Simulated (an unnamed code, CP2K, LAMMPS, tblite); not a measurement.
# Water on graphene at 300 K (101 atoms) in tblite

How near does tblite come to plane waves for water on graphene at 300 K (101 atoms)?

Calculated with tblite 0.8.0; the method is named at each step.

## (1) The starting structure

The cell holds 101 atoms: 32 C, 23 O and 46 H. Its edges and angles: a = 9.840 Å, b = 8.522 Å, c = 19.930 Å, α = 90.0°, β = 90.0°, γ = 90.0°. It derives from C (1 layer(s) of graphene, 4 x 2 rectangular cells, a = 2.46 A). 23 H2O placed at random, at 0.997 g/cm³, on a fixed slab of 1 layer(s) of graphene, 4 x 2 rectangular cells, a = 2.46 Å, under 10 Å of vacuum; overlaps pushed apart, then 10 ps at 400 K with SPC/E water (Berendsen, Grigera and Straatsma, J. Phys. Chem. 91, 6269 (1987)); UFF radii (Rappe et al., J. Am. Chem. Soc. 114, 10024 (1992)) and scaled formal charges on the fixed solid. Snapshot after 20 ps at 300 K and fixed volume. Regions: solid, 32 atoms (32 C); liquid, 69 atoms (23 O and 46 H). Vacuum lies along c.

The yardstick, on the same geometry:

- method: Kohn-Sham DFT, PBE, PAW, plane waves (unnamed code); cutoff 420 eV, Γ point, fermi-dirac smearing of 0.05 eV; PAW set soft_2
- r.m.s. force component: 0.5945 eV/Å
- longest force: 1.579 eV/Å
- SCF cycles: 9
- time: 19 s on 4 threads of Arm Neoverse V1, shared host
- CPU time: 70 s

## (2) GFN2-xTB

Method: GFN2-xTB tight binding, diagonalisation.

File run.py:

```python
import numpy as np
from ase.io import read
from tblite.ase import TBLite

atoms = read("structure.xyz")
atoms.calc = TBLite(method="GFN2-xTB", electronic_temperature=580, accuracy=1.0, max_iterations=250, mixer_damping=0.1, verbosity=1)
energy = atoms.get_potential_energy()
forces = atoms.get_forces()
print(f"energy {energy:.6f} eV")
print("forces (eV/A)")
for i, (a, f) in enumerate(zip(atoms, forces)):
    print(f"{i:4d} {a.symbol:2s} {f[0]:10.5f} {f[1]:10.5f} {f[2]:10.5f}")
print("charges (e)")
print(np.array2string(atoms.get_charges(), precision=4, suppress_small=True, max_line_width=110, threshold=100000))
```

File structure.xyz:

```xyz
101
Lattice="9.84000 0.00000 0.00000 0.00000 8.52169 0.00000 0.00000 0.00000 19.92991" Properties=species:S:1:pos:R:3 pbc="T T T"
C 0.00000 0.00000 0.00000
C 1.23000 0.71011 0.00000
C 1.23000 2.13042 0.00000
C 0.00000 2.84062 0.00000
C 0.00000 4.26084 0.00000
C 1.23000 4.97104 0.00000
C 1.23000 6.39127 0.00000
C 0.00000 7.10138 0.00000
C 2.46000 0.00000 0.00000
C 3.69000 0.71011 0.00000
C 3.69000 2.13042 0.00000
C 2.46000 2.84062 0.00000
C 2.46000 4.26084 0.00000
C 3.69000 4.97104 0.00000
C 3.69000 6.39127 0.00000
C 2.46000 7.10138 0.00000
C 4.92000 0.00000 0.00000
C 6.15000 0.71011 0.00000
C 6.15000 2.13042 0.00000
C 4.92000 2.84062 0.00000
C 4.92000 4.26084 0.00000
C 6.15000 4.97104 0.00000
C 6.15000 6.39127 0.00000
C 4.92000 7.10138 0.00000
C 7.38000 0.00000 0.00000
C 8.61000 0.71011 0.00000
C 8.61000 2.13042 0.00000
C 7.38000 2.84062 0.00000
C 7.38000 4.26084 0.00000
C 8.61000 4.97104 0.00000
C 8.61000 6.39127 0.00000
C 7.38000 7.10138 0.00000
O 2.55151 4.34538 10.70037
H 2.43097 4.42992 9.71145
H 3.04332 3.49909 10.90525
O 2.23152 4.61467 8.04052
H 1.32043 4.81620 7.68099
H 2.92278 4.90551 7.37905
O 2.11245 3.80902 4.48184
H 2.47791 2.94987 4.12370
H 2.72371 4.16165 5.19035
O 3.80631 5.03717 5.97598
H 3.82402 5.93715 5.54051
H 4.74180 4.70073 6.08400
O 6.40436 2.02075 8.79188
H 7.27609 2.04231 9.28136
H 6.45681 2.61778 7.99130
O 7.40785 4.70883 4.42882
H 7.64430 5.67451 4.32120
H 8.18216 4.14256 4.14662
O 1.75378 6.41803 3.68265
H 2.60986 6.62706 4.15539
H 1.66670 5.42789 3.57303
O 9.48596 3.27182 3.73327
H 0.57574 3.60306 3.89371
H 9.49265 2.27333 3.67886
[... 41 atom lines left out ...]
H 7.65404 6.77585 8.39906
O 3.69571 1.64111 3.44568
H 4.16025 0.86504 3.87218
H 4.36325 2.35642 3.23881
```

On the command line:

```sh
$ OMP_NUM_THREADS=1 python run.py > output.txt
```

What it wrote:

```text
------------------------------------------------------------
  cycle        total energy    energy error   density error
------------------------------------------------------------
      1     -185.1396371160  -1.8702516E+02   2.1732293E-01
      2     -185.2754364242  -1.3579931E-01   1.9050558E-01
      3     -185.7565768652  -4.8114044E-01   4.5398456E-02
      4     -185.4642351718   2.9234169E-01   1.0611885E-01
      5     -185.7705254661  -3.0629029E-01   2.9388695E-02
      6     -185.7927470386  -2.2221572E-02   6.6722933E-03
      7     -185.7936510559  -9.0401732E-04   3.2072202E-03
      8     -185.7936500883   9.6758046E-07   2.9268038E-03
      9     -185.7938197089  -1.6962062E-04   1.4323270E-03
     10     -185.7938608867  -4.1177810E-05   7.3288588E-04
     11     -185.7938733435  -1.2456817E-05   2.2157356E-04
     12     -185.7938746034  -1.2598237E-06   5.4747193E-05
     13     -185.7938747295  -1.2609644E-07   2.8525223E-05
     14     -185.7938747364  -6.9500459E-09   1.2677035E-05
------------------------------------------------------------
energy -5055.708846 eV
forces (eV/A)
   0 C    -0.00366    1.00132    0.00930
   1 C    -0.00846   -0.99366    0.00551
   2 C    -0.00847    1.00215    0.01198
   3 C    -0.01146   -0.99972    0.01266
   4 C    -0.01712    0.99025    0.01474
   5 C    -0.00838   -1.00161    0.01473
   6 C     0.00118    0.99789    0.01430
   7 C    -0.00792   -0.98940    0.01214
   8 C     0.00764    1.00108    0.01243
   9 C     0.00966   -0.98828    0.01181
  10 C     0.01221    1.00123    0.01190
  11 C     0.00991   -1.01150    0.01621
  12 C    -0.01145    0.98686    0.01343
  13 C    -0.00686   -1.01127    0.01141
  14 C    -0.00904    1.01228    0.01368
  15 C    -0.01111   -0.98974    0.01187
  16 C     0.00600    1.01138    0.01001
  17 C     0.00007   -0.98308    0.01396
  18 C    -0.00012    0.99487    0.01215
  19 C     0.00602   -1.01492    0.00325
  20 C     0.02054    0.96827   -0.00398
  21 C     0.02501   -0.99970    0.00458
  22 C     0.02548    0.99386    0.01152
  23 C     0.01500   -0.97247    0.01383
[...]
93 H    -0.40279    0.10028   -0.72526
  94 H     0.92721   -1.26620    0.68664
  95 O     0.83994   -0.55498    0.17140
  96 H    -1.27575    0.17960    0.55818
  97 H     0.68801    0.43083   -0.91184
  98 O     0.67949   -0.12317    0.29960
  99 H    -0.47384    1.15284   -0.69327
 100 H    -0.73494   -0.90574    0.24861
charges (e)
[ 0.0003 -0.     -0.001   0.0015  0.0006 -0.0022 -0.0016 -0.0015 -0.0017  0.0011  0.0019 -0.0014 -0.0027
 -0.0052 -0.0052 -0.0019  0.0005  0.0023  0.0027  0.0028  0.0006  0.0006 -0.0005 -0.0028  0.0014  0.0004
  0.0016  0.0026  0.0028  0.0021  0.0025  0.0035 -0.5947  0.3202  0.2606 -0.6248  0.3163  0.3131 -0.6498
  0.3091  0.3273 -0.5823  0.3233  0.3227 -0.6065  0.292   0.3083 -0.6275  0.313   0.3352 -0.6208  0.3074
  0.3025 -0.6103  0.3138  0.3014 -0.6071  0.323   0.317  -0.594   0.299   0.297  -0.6114  0.2854  0.2938
 -0.5797  0.2582  0.3064 -0.5874  0.2779  0.3142 -0.5855  0.3045  0.288  -0.6574  0.3068  0.2982 -0.6404
  0.3027  0.2957 -0.642   0.3044  0.3116 -0.6088  0.3053  0.3179 -0.5957  0.3159  0.3033 -0.5621  0.326
  0.2841 -0.6031  0.3135  0.276  -0.6183  0.3125  0.3134 -0.6264  0.3     0.3137]
```

Banners, paths, timers and routine set-up lines are dropped from the logs unmarked, and long logs keep their key lines alone; longer cuts are marked.

Compared with the plane-wave run:

```
r.m.s. force component                  : 0.6737 eV/Å
r.m.s. difference of force components   : 260.5 meV/Å
longest difference of force vectors     : 844.6 meV/Å
force difference over r.m.s. force      : 43.83 %
slope of forces against the reference's : 1.046
correlation of force components         : 0.9231
```

Length of the force difference by element (eV/Å):

```tsv
element	atoms	mean	most
C	32	0.17	0.19
H	46	0.43	0.84
O	23	0.65	0.84
```

Local excerpt of 9 atoms (numbers count through the whole input) about H56, picked at random; x, y, z are measured from there.

```tsv
atom	x	y	z	distance (Å)	bonds	Mulliken charge (e)	Fx	Fy	Fz (eV/Å)
H56	0.00	0.00	0.00	0.00	1	0.30	0.22	1.52	0.11
O54	-0.01	1.00	0.05	1.00	2	-0.61	0.62	-1.02	-0.19
H55	0.92	1.33	0.21	1.63	1	0.31	-0.98	-0.77	0.00
O84	1.37	-1.80	-0.34	2.29	2	-0.61	0.69	-0.07	-0.70
H50	-1.31	1.87	0.47	2.33	1	0.34	-0.48	0.57	0.13
H85	2.18	-1.28	-0.62	2.60	1	0.31	-0.80	-1.00	0.44
H76	1.20	-2.12	1.28	2.75	1	0.31	0.14	0.30	1.05
H40	2.83	0.68	0.44	2.94	1	0.31	0.02	1.02	0.56
O39	2.46	1.54	0.80	3.01	2	-0.65	0.41	-0.82	-0.17
```

Atoms are counted from 1 here, from 0 in the log.

Forces lie 44 % from the reference's.

## (3) Summary of results

```
force difference from the reference : tblite GFN2-xTB, 44 %
```

Tight binding differs by 44 % (tblite GFN2-xTB); it is another model, with fitted parameters of its own, and the xTB methods hold dispersion. Periodic xTB results under one method name differ between programs and library versions. The network of contacts between molecules at the start is that of the classical potential that made the cell, and needn't be the one that DFT or experiment would give. The reference's PBE has no dispersion term, which matters for the binding between molecules or layers. One k-point is far too coarse for the carbon or group-IV sheet, and it can put spurious forces of up to about 1 eV/Å on the sheet's atoms. The electronic-structure runs sample only Γ, in a cell whose shortest periodic width is 9 Å.

[Also dropped from logs without a mark: logging warnings of Python, and SIESTA's first energy breakdown and zero terms.]

[Logs are printed without paths, hosts, clocks, repeated set-up lines and the standing remarks that a program may print on its own settings, such as how far it seeks lower states.]

[Hosts, paths, dates, database ids (printed as entryN), source tags and the programs' standing remarks are cut or masked in the printed files.]
